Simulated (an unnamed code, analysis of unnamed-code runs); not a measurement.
# A hop of O in TaAlO4 (C2/m), charge 0, part 2 of 3

Aim: the barrier of one jump in TaAlO4 (C2/m) at charge 0: V_O hop (2.5 Å). The model is a cell of 48 host atoms with 1 O taken out; O is the atom that moves.

unnamed code; plane-wave PAW DFT, LDA; nudged elastic band between two relaxed defect structures.

So far: Set-up; Relaxation of the start point, charge 0; Relaxation of the end point, charge 0.

**4. Nudged elastic band, charge 0**

5 movable images are laid between the ends on a pair-potential path, which keeps atoms from colliding in the first guess. Each image feels the true force across the path and a spring force along it. The highest image is set to climb to the top of the path.

This step: plane-wave PAW DFT, LDA; nudged elastic band between two relaxed defect structures.

File q0.neb/input.yaml:

```yaml
crystal:
  lattice:
    - [-1.95138911, 3.74990733, 6.0985647]
    - [10.10038375, 0.0, 6.1005977]
    - [12.05177286, 3.74990733, 0.00203299]
  atoms:
    - { symbol: Ta, position: [0.06250872, 0.16885251, 0.43606745] }
    - { symbol: Ta, position: [0.06329682, 0.16801305, 0.9359017] }
    - { symbol: Ta, position: [0.5621474, 0.67113447, 0.43704327] }
    - { symbol: Ta, position: [0.56318602, 0.6681703, 0.93674623] }
    - { symbol: Ta, position: [0.43586557, 0.33267172, 0.06208637] }
    - { symbol: Ta, position: [0.43594527, 0.33250233, 0.56330167] }
    - { symbol: Ta, position: [0.93550116, 0.83096912, 0.06376128] }
    - { symbol: Ta, position: [0.9371094, 0.83142034, 0.56334213] }
    - { symbol: Al, position: [0.30980965, 0.51102649, 0.18989495] }
    - { symbol: Al, position: [0.30957733, 0.51042847, 0.68963536] }
    - { symbol: Al, position: [0.80976191, 0.01161909, 0.18942776] }
    - { symbol: Al, position: [0.80937218, 0.01147053, 0.68945918] }
    - { symbol: Al, position: [0.18537987, 0.99365979, 0.30467439] }
    - { symbol: Al, position: [0.18949562, 0.98876068, 0.80978071] }
    - { symbol: Al, position: [0.68787584, 0.48931749, 0.31137753] }
    - { symbol: Al, position: [0.69444331, 0.48458082, 0.81373825] }
    - { symbol: O, position: [0.2795333, 0.92535424, 0.21817906] }
    - { symbol: O, position: [0.28045741, 0.92178913, 0.71880597] }
    - { symbol: O, position: [0.78067394, 0.42270688, 0.21858577] }
    - { symbol: O, position: [0.78102622, 0.42382357, 0.71967114] }
    - { symbol: O, position: [0.21737721, 0.57753007, 0.28149682] }
    - { symbol: O, position: [0.22198807, 0.58143869, 0.77720444] }
    - { symbol: O, position: [0.71995472, 0.08015394, 0.27923775] }
    - { symbol: O, position: [0.71778864, 0.07719847, 0.78185465] }
    - { symbol: O, position: [0.40450461, 0.46234005, 0.09588101] }
    - { symbol: O, position: [0.40321757, 0.46383003, 0.59597142] }
    - { symbol: O, position: [0.90403711, 0.96348125, 0.09518323] }
    - { symbol: O, position: [0.90338612, 0.96344654, 0.59478027] }
    - { symbol: O, position: [0.09760986, 0.03563304, 0.40507638] }
    - { symbol: O, position: [0.0953004, 0.03687695, 0.90401253] }
    - { symbol: O, position: [0.59178923, 0.53487548, 0.407422] }
    - { symbol: O, position: [0.5941282, 0.53914213, 0.9015659] }
    - { symbol: O, position: [0.30443298, 0.16886091, 0.18888167] }
    - { symbol: O, position: [0.30688578, 0.16622194, 0.69240416] }
    - { symbol: O, position: [0.80573423, 0.66640088, 0.19350909] }
    - { symbol: O, position: [0.81028486, 0.66299919, 0.69470738] }
    - { symbol: O, position: [0.19192369, 0.33390832, 0.30733867] }
    - { symbol: O, position: [0.19196576, 0.33387422, 0.80721693] }
    - { symbol: O, position: [0.69200522, 0.83610664, 0.30719175] }
    - { symbol: O, position: [0.6919219, 0.83390962, 0.80735575] }
    - { symbol: O, position: [0.06303974, 0.79745307, 0.43959233] }
    - { symbol: O, position: [0.05964352, 0.7971494, 0.93962128] }
    - { symbol: O, position: [0.55975267, 0.29730504, 0.43951485] }
    - { symbol: O, position: [0.55959148, 0.30086434, 0.93616978] }
    - { symbol: O, position: [0.43868056, 0.70244495, 0.06066092] }
    - { symbol: O, position: [0.9379665, 0.20222103, 0.06118143] }
    - { symbol: O, position: [0.93860619, 0.20254015, 0.56056999] }
basis:
  ecutwfc: 420
  xc_grid: 2
hamiltonian:
  xc: lda
kpoints:
  mp_grid: { grid: [1, 1, 1] }
scf:
  occupations: { method: fixed }
  max_iter: 80
output:
  forces: true
neb:
  images: 5
  f_tol: 0.05
  climbing: true
  initial_path: idpp
  max_iterations: 45
  order_check: false
  final_atoms:
    - { symbol: Ta, position: [0.06394931, 0.16734516, 0.4364765] }
    - { symbol: Ta, position: [0.04575759, 0.17983599, 0.92784803] }
    - { symbol: Ta, position: [0.57255409, 0.65305564, 0.45463223] }
[... 6 atom lines left out ...]
    - { symbol: Al, position: [0.30705649, 0.50628966, 0.69327196] }
[... 2 atom lines left out ...]
    - { symbol: Al, position: [0.19219113, 0.98615765, 0.30816925] }
[... 2 atom lines left out ...]
    - { symbol: Al, position: [0.68973934, 0.48818139, 0.81062987] }
    - { symbol: O, position: [0.28437348, 0.92193675, 0.215996] }
[... 2 atom lines left out ...]
    - { symbol: O, position: [0.44632191, 0.69436006, 0.56477205] }
[... 5 atom lines left out ...]
    - { symbol: O, position: [0.41126837, 0.45213754, 0.6068333] }
[... 5 atom lines left out ...]
    - { symbol: O, position: [0.59528767, 0.53530454, 0.90512832] }
[... 3 atom lines left out ...]
    - { symbol: O, position: [0.80736335, 0.66563717, 0.69301949] }
[... 2 atom lines left out ...]
    - { symbol: O, position: [0.70746663, 0.81198614, 0.33148952] }
[... 4 atom lines left out ...]
    - { symbol: O, position: [0.55634701, 0.2910051, 0.94401907] }
[... 1 atom line left out ...]
    - { symbol: O, position: [0.93561053, 0.20507047, 0.05405724] }
    - { symbol: O, position: [0.93911818, 0.20074324, 0.56130847] }
```

Run with:

```bash
dft run input.yaml --threads 4 --pin off --max-ram 7536MiB --backend cpu --events-out ev --progress --plain --runs-dir out
```

Numbers of over 12 decimals in the logs are rounded to 6 here.

The program printed:

```text
[...]
Warning: neb: disabling space-group detection — the band's intermediate images generally break the endpoint symmetry, so no spatial operation reduces the k-mesh or symmetrises the density, except that a semilocal band can use its path's symmetry ahead of [...]
[...]
parallel-image band execution: 4 concurrent image workers
NEB image 0
Crystal: 47 atoms, lattice volume = 551.255 Å³
Basis set: ecut = 420 eV, 10815 PW (Γ), exchange–correlation on 100×160×180 points (8 copies of the dense FFT grid, shifted against one another)
Bands: 204, of which v1, the nominal top of the filled ones, is band 157 counted from 1 (156 counted from 0)
Symmetry: 1 space group operations
k-points: 1
[...]
SCF iter   1: F=—  HF=-98839.085438 eV  |F-HF|=—  |Δ(HF+E_count)|=         —  Δρ=2.07e-2  dr2=2.60e0  ethr=1.77e-3  ⟨swp⟩=6.0  Hψ=747  notcnv=0  defer=44
[...]
SCF iter  11: F=-98838.438881 eV  HF=-98838.438881 eV  |F-HF|=2.92e-9  |Δ(HF+E_count)|=   4.22e-9  Δρ=1.90e-6  dr2=2.23e-8  ethr=3.18e-11  ⟨swp⟩=4.0  Hψ=581  notcnv=0
SCF 1 converged in 11 iterations: F = -98838.438881 eV  dr2 = 2.23e-8
[...]
NSCF: frozen V_eff on 1 k-points
NEB image 6
SCF iter   1: F=—  HF=-98838.974848 eV  |F-HF|=—  |Δ(HF+E_count)|=         —  Δρ=2.08e-2  dr2=2.49e0  ethr=1.77e-3  ⟨swp⟩=6.0  Hψ=745  notcnv=0  defer=42
[...]
SCF iter  11: F=-98838.374795 eV  HF=-98838.374795 eV  |F-HF|=6.11e-9  |Δ(HF+E_count)|=   6.06e-8  Δρ=2.00e-6  dr2=2.71e-8  ethr=3.18e-11  ⟨swp⟩=4.0  Hψ=586  notcnv=0
SCF 2 converged in 11 iterations: F = -98838.374795 eV  dr2 = 2.71e-8
[...]
NEB end point (image 0): max|allowed force component| = 1.157e-2 eV/Å (the criterion of neb.relax_end_points is 1.000e-2)
NEB end point (image 6): max|allowed force component| = 1.961e-2 eV/Å (the criterion of neb.relax_end_points is 1.000e-2)
NEB image 1
SCF iter   1: F=—  HF=-98838.283011 eV  |F-HF|=—  |Δ(HF+E_count)|=         —  Δρ=2.13e-2  dr2=3.20e0  ethr=1.77e-3  ⟨swp⟩=6.0  Hψ=750  notcnv=0  defer=45
[...]
SCF iter  11: F=-98837.457740 eV  HF=-98837.457740 eV  |F-HF|=1.42e-8  |Δ(HF+E_count)|=   1.09e-7  Δρ=2.84e-6  dr2=4.96e-8  ethr=3.18e-11  ⟨swp⟩=4.0  Hψ=605  notcnv=0
SCF 3 converged in 11 iterations: F = -98837.457740 eV  dr2 = 4.96e-8
NEB image 2
SCF iter   1: F=—  HF=-98836.828960 eV  |F-HF|=—  |Δ(HF+E_count)|=         —  Δρ=2.22e-2  dr2=3.71e0  ethr=1.77e-3  ⟨swp⟩=6.0  Hψ=758  notcnv=0  defer=45
[...]
SCF iter  12: F=-98835.867453 eV  HF=-98835.867453 eV  |F-HF|=2.98e-9  |Δ(HF+E_count)|=   3.15e-8  Δρ=1.79e-6  dr2=1.98e-8  ethr=3.18e-11  ⟨swp⟩=3.0  Hψ=641  notcnv=0
SCF 4 converged in 12 iterations: F = -98835.867453 eV  dr2 = 1.98e-8
NEB image 3
SCF iter   1: F=—  HF=-98836.159467 eV  |F-HF|=—  |Δ(HF+E_count)|=         —  Δρ=2.36e-2  dr2=4.52e0  ethr=1.77e-3  ⟨swp⟩=6.0  Hψ=760  notcnv=0  defer=45
[...]
SCF iter  12: F=-98835.078050 eV  HF=-98835.078050 eV  |F-HF|=3.19e-8  |Δ(HF+E_count)|=   4.79e-8  Δρ=3.23e-6  dr2=6.18e-8  ethr=3.18e-11  ⟨swp⟩=4.0  Hψ=597  notcnv=0
SCF 5 converged in 12 iterations: F = -98835.078050 eV  dr2 = 6.18e-8
NEB image 4
SCF iter   1: F=—  HF=-98836.923579 eV  |F-HF|=—  |Δ(HF+E_count)|=         —  Δρ=2.25e-2  dr2=4.12e0  ethr=1.77e-3  ⟨swp⟩=6.0  Hψ=766  notcnv=0  defer=44
[...]
SCF iter  11: F=-98835.881770 eV  HF=-98835.881770 eV  |F-HF|=1.87e-8  |Δ(HF+E_count)|=   1.58e-7  Δρ=3.44e-6  dr2=8.40e-8  ethr=3.18e-11  ⟨swp⟩=3.0  Hψ=739  notcnv=0
SCF 6 converged in 11 iterations: F = -98835.881770 eV  dr2 = 8.40e-8
NEB image 5
SCF iter   1: F=—  HF=-98838.242080 eV  |F-HF|=—  |Δ(HF+E_count)|=         —  Δρ=2.10e-2  dr2=2.99e0  ethr=1.77e-3  ⟨swp⟩=5.0  Hψ=651  notcnv=0  defer=44
[...]
SCF iter  11: F=-98837.479747 eV  HF=-98837.479747 eV  |F-HF|=2.49e-8  |Δ(HF+E_count)|=   1.11e-7  Δρ=3.16e-6  dr2=6.40e-8  ethr=3.18e-11  ⟨swp⟩=5.0  Hψ=636  notcnv=0
SCF 7 converged in 11 iterations: F = -98837.479747 eV  dr2 = 6.40e-8
NEB iter   1: max|band force component| = 3.405e0 eV/Å  barrier→ = 3.3608 eV  barrier← = 3.2967 eV  Δτ_max = 0.1670 Å  (79 SCF iters)
NEB image 1
[...]
SCF iter   9: F=-98837.891400 eV  HF=-98837.891400 eV  |F-HF|=9.08e-9  |Δ(HF+E_count)|=   2.89e-8  Δρ=2.45e-6  dr2=3.72e-8  ethr=3.18e-11  ⟨swp⟩=3.0  Hψ=715  notcnv=0
SCF 8 converged in 9 iterations: F = -98837.891400 eV  dr2 = 3.72e-8
NEB image 2
[...]
SCF iter  10: F=-98836.401507 eV  HF=-98836.401507 eV  |F-HF|=2.37e-9  |Δ(HF+E_count)|=   1.59e-8  Δρ=1.93e-6  dr2=2.34e-8  ethr=3.18e-11  ⟨swp⟩=4.0  Hψ=588  notcnv=0
SCF 9 converged in 10 iterations: F = -98836.401507 eV  dr2 = 2.34e-8
NEB image 3
[...]
SCF iter  10: F=-98835.691863 eV  HF=-98835.691863 eV  |F-HF|=9.59e-9  |Δ(HF+E_count)|=   2.26e-8  Δρ=1.95e-6  dr2=2.95e-8  ethr=3.18e-11  ⟨swp⟩=4.0  Hψ=608  notcnv=0
SCF 10 converged in 10 iterations: F = -98835.691863 eV  dr2 = 2.95e-8
NEB image 4
[...]
SCF iter  10: F=-98836.564296 eV  HF=-98836.564296 eV  |F-HF|=1.03e-8  |Δ(HF+E_count)|=   2.82e-9  Δρ=2.41e-6  dr2=3.20e-8  ethr=3.18e-11  ⟨swp⟩=4.0  Hψ=593  notcnv=0
SCF 11 converged in 10 iterations: F = -98836.564296 eV  dr2 = 3.20e-8
NEB image 5
[...]
SCF iter   9: F=-98837.887478 eV  HF=-98837.887478 eV  |F-HF|=1.76e-8  |Δ(HF+E_count)|=   2.62e-8  Δρ=3.39e-6  dr2=6.17e-8  ethr=3.18e-11  ⟨swp⟩=4.0  Hψ=636  notcnv=0
SCF 12 converged in 9 iterations: F = -98837.887478 eV  dr2 = 6.17e-8
NEB iter   2: max|band force component| = 1.091e0 eV/Å  barrier→ = 2.7470 eV  barrier← = 2.6829 eV  Δτ_max = 0.1821 Å  (48 SCF iters)
NEB image 1
[...]
SCF iter   9: F=-98838.160457 eV  HF=-98838.160457 eV  |F-HF|=6.26e-10  |Δ(HF+E_count)|=   5.90e-8  Δρ=3.24e-6  dr2=6.95e-8  ethr=3.18e-11  ⟨swp⟩=3.0  Hψ=779  notcnv=0
SCF 13 converged in 9 iterations: F = -98838.160457 eV  dr2 = 6.95e-8
NEB image 2
[...]
SCF iter   9: F=-98836.787640 eV  HF=-98836.787640 eV  |F-HF|=1.36e-8  |Δ(HF+E_count)|=   5.31e-8  Δρ=3.52e-6  dr2=7.41e-8  ethr=3.18e-11  ⟨swp⟩=3.0  Hψ=745  notcnv=0
SCF 14 converged in 9 iterations: F = -98836.787640 eV  dr2 = 7.41e-8
NEB image 3
[...]
SCF iter  10: F=-98835.942959 eV  HF=-98835.942959 eV  |F-HF|=2.41e-8  |Δ(HF+E_count)|=   3.86e-8  Δρ=3.09e-6  dr2=5.71e-8  ethr=3.18e-11  ⟨swp⟩=4.0  Hψ=617  notcnv=0
SCF 15 converged in 10 iterations: F = -98835.942959 eV  dr2 = 5.71e-8
NEB image 4
[...]
NEB iter   9: max|band force component| = 2.077e-1 eV/Å  barrier→ = 2.2602 eV  barrier← = 2.1961 eV  CI = image 3  Δτ_max = 0.0286 Å  (37 SCF iters)
NEB iter  10: max|band force component| = 1.774e-1 eV/Å  barrier→ = 2.2484 eV  barrier← = 2.1843 eV  CI = image 3  Δτ_max = 0.0284 Å  (36 SCF iters)
NEB iter  11: max|band force component| = 1.410e-1 eV/Å  barrier→ = 2.2388 eV  barrier← = 2.1747 eV  CI = image 3  Δτ_max = 0.0380 Å  (35 SCF iters)
NEB iter  12: max|band force component| = 8.569e-2 eV/Å  barrier→ = 2.2315 eV  barrier← = 2.1674 eV  CI = image 3  Δτ_max = 0.0251 Å  (35 SCF iters)
NEB iter  13: max|band force component| = 1.174e-1 eV/Å  barrier→ = 2.2293 eV  barrier← = 2.1652 eV  CI = image 3  Δτ_max = 0.0126 Å  (33 SCF iters)
NEB image 1
[...]
SCF iter   6: F=-98838.129301 eV  HF=-98838.129301 eV  |F-HF|=2.47e-10  |Δ(HF+E_count)|=   5.67e-8  Δρ=1.83e-6  dr2=2.11e-8  ethr=3.18e-11  ⟨swp⟩=3.0  Hψ=739  notcnv=0
SCF 68 converged in 6 iterations: F = -98838.129301 eV  dr2 = 2.11e-8
NEB image 2
[...]
SCF iter   6: F=-98837.034014 eV  HF=-98837.034014 eV  |F-HF|=3.22e-9  |Δ(HF+E_count)|=   1.44e-7  Δρ=2.76e-6  dr2=4.67e-8  ethr=3.18e-11  ⟨swp⟩=3.0  Hψ=779  notcnv=0
SCF 69 converged in 6 iterations: F = -98837.034014 eV  dr2 = 4.67e-8
NEB image 3
[...]
SCF iter   6: F=-98836.210581 eV  HF=-98836.210581 eV  |F-HF|=7.49e-9  |Δ(HF+E_count)|=   1.45e-7  Δρ=3.39e-6  dr2=6.75e-8  ethr=3.18e-11  ⟨swp⟩=3.0  Hψ=797  notcnv=0
SCF 70 converged in 6 iterations: F = -98836.210581 eV  dr2 = 6.75e-8
NEB image 4
[...]
SCF iter   6: F=-98837.024578 eV  HF=-98837.024578 eV  |F-HF|=8.95e-9  |Δ(HF+E_count)|=   1.45e-7  Δρ=3.06e-6  dr2=5.64e-8  ethr=3.18e-11  ⟨swp⟩=3.0  Hψ=794  notcnv=0
SCF 71 converged in 6 iterations: F = -98837.024578 eV  dr2 = 5.64e-8
NEB image 5
[...]
SCF iter   6: F=-98838.069298 eV  HF=-98838.069298 eV  |F-HF|=1.69e-9  |Δ(HF+E_count)|=   5.83e-8  Δρ=1.55e-6  dr2=1.60e-8  ethr=3.18e-11  ⟨swp⟩=3.0  Hψ=754  notcnv=0
SCF 72 converged in 6 iterations: F = -98838.069298 eV  dr2 = 1.60e-8
NEB image 1
[...]
NEB image 2
[...]
NEB image 4
[...]
NEB image 5
[...]
NEB image 3
[...]
the band table was solved once a step of the walk had ended and its energy, with any forces and stress, was formed, with the checks that follow a solve (1000 applications of the Hamiltonian). They found nothing against the state; [...]
NEB iter  14: max|band force component| = 4.678e-2 eV/Å  barrier→ = 2.2283 eV  barrier← = 2.1642 eV  CI = image 3  Δτ_max = 0.0000 Å  (30 SCF iters)
SCF converged after 6 iterations
Free energy (F): -98836.210581 eV
[...]
Internal energy: -98836.210581 eV  (E = F + TS)
E sigma→0 (E₀):  -98836.210581 eV
Fermi energy:    9.612088 eV
[...]
--- Forces (eV/Å), atoms counted from 1 ---
  atom   1  Ta    -0.00477006    -0.00361738     0.00104535
  atom   2  Ta     0.00702413    -0.00623074     0.01108839
  atom   3  Ta    -0.00280513    -0.00537360     0.01691566
  [... 6 atoms left out ...]
  atom  10  Al    -0.00274068     0.00617550     0.00648347
  [... 5 atoms left out ...]
  atom  16  Al    -0.04677653     0.00984139    -0.00734105
  atom  17  O     -0.00301072     0.00912556    -0.00079629
  [... 2 atoms left out ...]
  atom  20  O      0.00582534     0.01033013    -0.00442843
  [... 5 atoms left out ...]
  atom  26  O     -0.01519386    -0.00366279    -0.00862003
  [... 9 atoms left out ...]
  atom  36  O     -0.00621714    -0.01686724    -0.00152354
  [... 2 atoms left out ...]
  atom  39  O      0.01315289     0.00284113     0.00137598
  [... 4 atoms left out ...]
  atom  44  O     -0.00060146     0.00370576     0.00250212
  [... 1 atom left out ...]
  atom  46  O      0.00683978    -0.00471441     0.01912087
  [... 1 atom left out ...]
  max |Σ_I F_I| component: 7.89e-5 eV/Å
--- Band table (eV) ---
[...]
this run last wrote the band of iteration 14 to <dir>
--- NEB band (7 images, 14 band iterations, 584 SCF iterations) ---
  forward barrier  = 2.228300 eV
  backward barrier = 2.164213 eV
  climbing image's point = of an order that was not read
  energies are F+E_penalty+E_count in eV, relative to image 0
  image     s (Å)  Δ vs image 0  max|band force component| (eV/Å)
      0    0.0000      0.000000                                 —
      1    0.6469      0.309580                          1.427e-2
      2    1.2939      1.404867                          2.858e-2
  *   3    1.9410      2.228300                          4.678e-2
      4    2.6078      1.414302                          4.026e-2
      5    3.2747      0.369583                          2.072e-2
      6    3.9414      0.064086                                 —
  climbing-image geometry (image 3):
  cell:  # Å, volume = 551.2550 Å³
    - [-1.95138911, 3.74990733, 6.0985647]
    - [10.10038375, 0.0, 6.1005977]
    - [12.05177286, 3.74990733, 0.00203299]
  atoms:
    - { symbol: Ta, position: [0.055107, 0.181452, 0.424559] }
    - { symbol: Ta, position: [0.061685, 0.155421, 0.941391] }
    - { symbol: Ta, position: [0.563262, 0.661697, 0.450923] }
    - { symbol: Ta, position: [0.553961, 0.677671, 0.930880] }
    - { symbol: Ta, position: [0.444482, 0.320306, 0.071841] }
    - { symbol: Ta, position: [0.426698, 0.344035, 0.551142] }
    - { symbol: Ta, position: [0.923444, 0.839155, 0.052139] }
    - { symbol: Ta, position: [0.961281, 0.830483, 0.565321] }
    - { symbol: Al, position: [0.300668, 0.522557, 0.177163] }
    - { symbol: Al, position: [0.319683, 0.474682, 0.719722] }
    - { symbol: Al, position: [0.808292, -0.005045, 0.200909] }
    - { symbol: Al, position: [0.799241, 0.021451, 0.676952] }
    - { symbol: Al, position: [0.194498, 0.985929, 0.306067] }
    - { symbol: Al, position: [0.176157, 1.003362, 0.794507] }
    - { symbol: Al, position: [0.676325, 0.499348, 0.304731] }
    - { symbol: Al, position: [0.759935, 0.470226, 0.858929] }
    - { symbol: O, position: [0.291516, 0.923522, 0.203594] }
    - { symbol: O, position: [0.273521, 0.933865, 0.707014] }
    - { symbol: O, position: [0.773994, 0.436636, 0.208328] }
    - { symbol: O, position: [0.635906, 0.526466, 0.689602] }
    - { symbol: O, position: [0.203915, 0.586432, 0.270166] }
    - { symbol: O, position: [0.248246, 0.580399, 0.777106] }
    - { symbol: O, position: [0.727808, 0.063028, 0.295738] }
    - { symbol: O, position: [0.703460, 0.079694, 0.773270] }
    - { symbol: O, position: [0.398644, 0.472008, 0.086022] }
    - { symbol: O, position: [0.402292, 0.458248, 0.602133] }
    - { symbol: O, position: [0.897185, 0.966953, 0.089938] }
    - { symbol: O, position: [0.901127, 0.979842, 0.578984] }
    - { symbol: O, position: [0.105053, 0.038679, 0.401468] }
    - { symbol: O, position: [0.065569, 0.058849, 0.877758] }
    - { symbol: O, position: [0.574005, 0.543168, 0.397959] }
    - { symbol: O, position: [0.609893, 0.517930, 0.924977] }
    - { symbol: O, position: [0.299406, 0.171067, 0.186141] }
    - { symbol: O, position: [0.293297, 0.180253, 0.678216] }
    - { symbol: O, position: [0.791976, 0.677755, 0.183737] }
    - { symbol: O, position: [0.866210, 0.641499, 0.742439] }
    - { symbol: O, position: [0.184096, 0.345755, 0.293928] }
    - { symbol: O, position: [0.155971, 0.354397, 0.787047] }
    - { symbol: O, position: [0.723118, 0.792876, 0.348943] }
    - { symbol: O, position: [0.683685, 0.841270, 0.794780] }
    - { symbol: O, position: [0.080125, 0.789254, 0.446398] }
    - { symbol: O, position: [0.049470, 0.806205, 0.927893] }
    - { symbol: O, position: [0.549956, 0.307431, 0.427625] }
    - { symbol: O, position: [0.545856, 0.247883, 0.979410] }
    - { symbol: O, position: [0.427507, 0.715755, 0.048178] }
    - { symbol: O, position: [0.947162, 0.185221, 0.072280] }
    - { symbol: O, position: [0.929027, 0.213276, 0.549345] }
```

Run time: 4.2 min. Hardware: 4 threads of Arm Neoverse V2, shared host; peak memory 1.9 GiB; 11 min of CPU time.

The path, image by image:

| image | path (Å) | energy (eV) | O20: x, y, z (Å) |
| --- | --- | --- | --- |
| 0 | 0.000 | 0.0000 | 11.430, 5.627, 7.350 |
| 1 | 0.647 | 0.3096 | 11.624, 5.595, 7.297 |
| 2 | 1.294 | 1.4049 | 11.961, 5.381, 7.199 |
| 3 | 1.941 | 2.2283 | 12.388, 4.971, 7.091 |
| 4 | 2.608 | 1.4143 | 12.713, 4.481, 7.010 |
| 5 | 3.275 | 0.3696 | 12.898, 4.027, 6.986 |
| 6 | 3.941 | 0.0641 | 12.949, 3.792, 6.959 |

Read from the output:

```yaml
free_energy: -98836.2106 eV
barrier_forward: 2.228 eV
barrier_backward: 2.164 eV
end_less_start: 0.06409 eV
hop_length: 2.415 Å
```

Track of the atom that was set to move:

| image | x (Å) | y (Å) | z (Å) | nearest neighbour | distance (Å) |
| --- | --- | --- | --- | --- | --- |
| 0 | 11.43 | 5.627 | 7.35 | Al | 1.923 |
| 1 | 11.62 | 5.595 | 7.297 | Al | 1.841 |
| 2 | 11.96 | 5.381 | 7.199 | Al | 1.747 |
| 3 | 12.39 | 4.971 | 7.091 | Al | 1.702 |
| 4 | 12.71 | 4.481 | 7.01 | Al | 1.748 |
| 5 | 12.9 | 4.027 | 6.986 | Al | 1.853 |
| 6 | 12.95 | 3.792 | 6.959 | Al | 1.893 |

The band met its tolerance of 0.05 eV/Å after 14 iterations, with image 3 on top (the start counts as 0). O20, which moves farthest between the ends, has 1 Al at 1.92 Å and 2 Ta at 1.95 Å nearest at the start and 1 Al at 1.70 Å and 1 Ta at 1.84 Å at the top.

[end of part 2 of 3]

[Logs are printed without paths, hosts, clocks, repeated set-up lines and the standing remarks that a program may print on its own settings, such as how far it seeks lower states.]

[Hosts, paths, dates, database ids (printed as entryN), source tags and the programs' standing remarks are cut or masked in the printed files.]
